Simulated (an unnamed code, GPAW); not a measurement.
CuAgI2 (P-4m2):

```cif
data_structure
_symmetry_space_group_name_H-M 'P-4m2'
_symmetry_Int_Tables_number 115
_cell_length_a 4.4355
_cell_length_b 4.4355
_cell_length_c 8.9355
_cell_angle_alpha 90.000
_cell_angle_beta 90.000
_cell_angle_gamma 90.000
_cell_volume 175.79
loop_
_atom_site_label
_atom_site_type_symbol
_atom_site_symmetry_multiplicity
_atom_site_Wyckoff_symbol
_atom_site_fract_x
_atom_site_fract_y
_atom_site_fract_z
_atom_site_occupancy
I1 I 2 g 0.00000 0.50000 0.80176 1
Ag1 Ag 1 a 0.00000 0.00000 0.00000 1
Cu1 Cu 1 b 0.50000 0.50000 0.00000 1
```

**Question.** How large are the leading components of χ(2) far below the gap, by density functional theory with revPBE, without spin-orbit coupling?

**Answer.** By program:

```tsv
component	GPAW, revPBE, without local fields, mesh 6×6×4 (pm/V)
xxz	14.8
zxx	9.7
```

Sizes are given without sign. The space group P-4m2 has no centre of inversion. Far below the gap xxz and zxx should agree (Kleinman symmetry); where they don't, the sum isn't converged. A semilocal gap that is too small makes χ(2) too large.

Cells made by substitution are models, which may or may not match a known phase.

Measured cost of this study's runs, whether or not they are used above (revPBE, CuAgI2, 4 atoms), all on 1 thread of Arm Neoverse V2, shared host:

| program | run | k-mesh | cutoff | wall time |
| --- | --- | --- | --- | --- |
| unnamed code | cell relaxation | 6×6×4 | 420 eV | 5.8 min |

Each time is that of one step. Some steps read the files of earlier runs, which need not all be listed here.

[Logs are printed without paths, hosts, clocks, repeated set-up lines and the standing remarks that a program may print on its own settings, such as how far it seeks lower states.]
